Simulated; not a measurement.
In doubt: masses and optical values from hybrid runs of this build are listed as unsure (in some of the runs), which bears on the screening that GW takes from such a start; one-shot GW on d or f shells is unsure (in some of the runs), so the values of those runs are not to be relied on.

The crystal is AgSbO3 (Fd-3m).

```cif
data_structure
_symmetry_space_group_name_H-M 'P 1'
_symmetry_Int_Tables_number 1
_cell_length_a 7.2438
_cell_length_b 7.2438
_cell_length_c 7.2438
_cell_angle_alpha 60.000
_cell_angle_beta 60.000
_cell_angle_gamma 60.000
_cell_volume 268.77
loop_
_atom_site_label
_atom_site_type_symbol
_atom_site_fract_x
_atom_site_fract_y
_atom_site_fract_z
_atom_site_occupancy
Ag1 Ag 0.12500 0.12500 0.12500 1
Ag2 Ag 0.62500 0.12500 0.12500 1
Ag3 Ag 0.12500 0.12500 0.62500 1
Ag4 Ag 0.12500 0.62500 0.12500 1
Sb5 Sb 0.62500 0.62500 0.62500 1
Sb6 Sb 0.12500 0.62500 0.62500 1
Sb7 Sb 0.62500 0.62500 0.12500 1
Sb8 Sb 0.62500 0.12500 0.62500 1
O9 O 0.55101 0.94899 0.94899 1
O10 O 0.69899 0.30101 0.69899 1
O11 O 0.94899 0.55101 0.55101 1
O12 O 0.30101 0.69899 0.30101 1
O13 O 0.94899 0.55101 0.94899 1
O14 O 0.69899 0.69899 0.30101 1
O15 O 0.55101 0.94899 0.55101 1
O16 O 0.30101 0.30101 0.69899 1
O17 O 0.69899 0.30101 0.30101 1
O18 O 0.94899 0.94899 0.55101 1
O19 O 0.30101 0.69899 0.69899 1
O20 O 0.55101 0.55101 0.94899 1
```

The cell and positions come from the Crystallography Open Database and are kept as given unless a step says otherwise. Spin-orbit coupling is left out unless a run names it. PAW set soft_2, made with PBE.

Gaps computed with an electronic-structure code without a self-energy: HSE06 2.21 eV and PBE0 2.93 eV.

Question: Estimate the G0W0@HSE06 gap with 2×2×2 mesh, 420 empty bands, screening to 78 eV, default PAW files.

About 2.77 eV: on its mesh the run moves the gap from 2.22 eV by +0.55 eV. Among the scalar-relativistic levels given, PBE0 is nearest (+0.16 eV). Bands and cutoff are finite, so the gap is not at the basis limit. The miss can reach some tenths of an eV and take either sign; the mesh is an error of its own. The 2×2×2 mesh is coarse for this cell (its supercell is 14 Å along the shortest edge). The RPA ε∞ on it, from the HSE06 start, is 3.57; such meshes misread the long-range screening, most where the gap is narrow. A d shell, filled or nearly so, lies near the gap. One-shot GW converges very slowly in bands there, not always from below, and on a semilocal start the gap tends to come out low; starts rich in exact exchange can overshoot instead. The many-body steps are scalar-relativistic: spin-orbit coupling is not in them.

Wall times of the underlying runs (AgSbO3, 20 atoms, cutoff 420 eV), all on 1 × NVIDIA GB200 (shared by up to 2 runs) with 24 threads of Arm Neoverse V2, shared host:

| run | level | k-mesh | empty bands | screening cutoff | frequencies | wall time |
| --- | --- | --- | --- | --- | --- | --- |
| SCF and bands | HSE06 | 4×4×4 | – | – | – | 22 s |
| G0W0 | HSE06 | 2×2×2 | 420 | 78 eV | contour deformation | 15 s |
| SCF and bands | PBE0 | 4×4×4 | – | – | – | 22 s |

[Paths, hosts, dates, memory and timing lines, banners, echoed tables and standing remarks are left out of the program output.]

[Logs are printed without paths, hosts, clocks, repeated set-up lines and the standing remarks that a program may print on its own settings, such as how far it seeks lower states.]

[Runs of the session that timed out or met a known fault of the program may be left out.]

[Cells called generated may have been cut or substituted from an entry of the Crystallography Open Database or the Materials Project.]

[Hosts, paths, dates, database ids (printed as entryN), source tags and the programs' standing remarks are cut or masked in the printed files.]
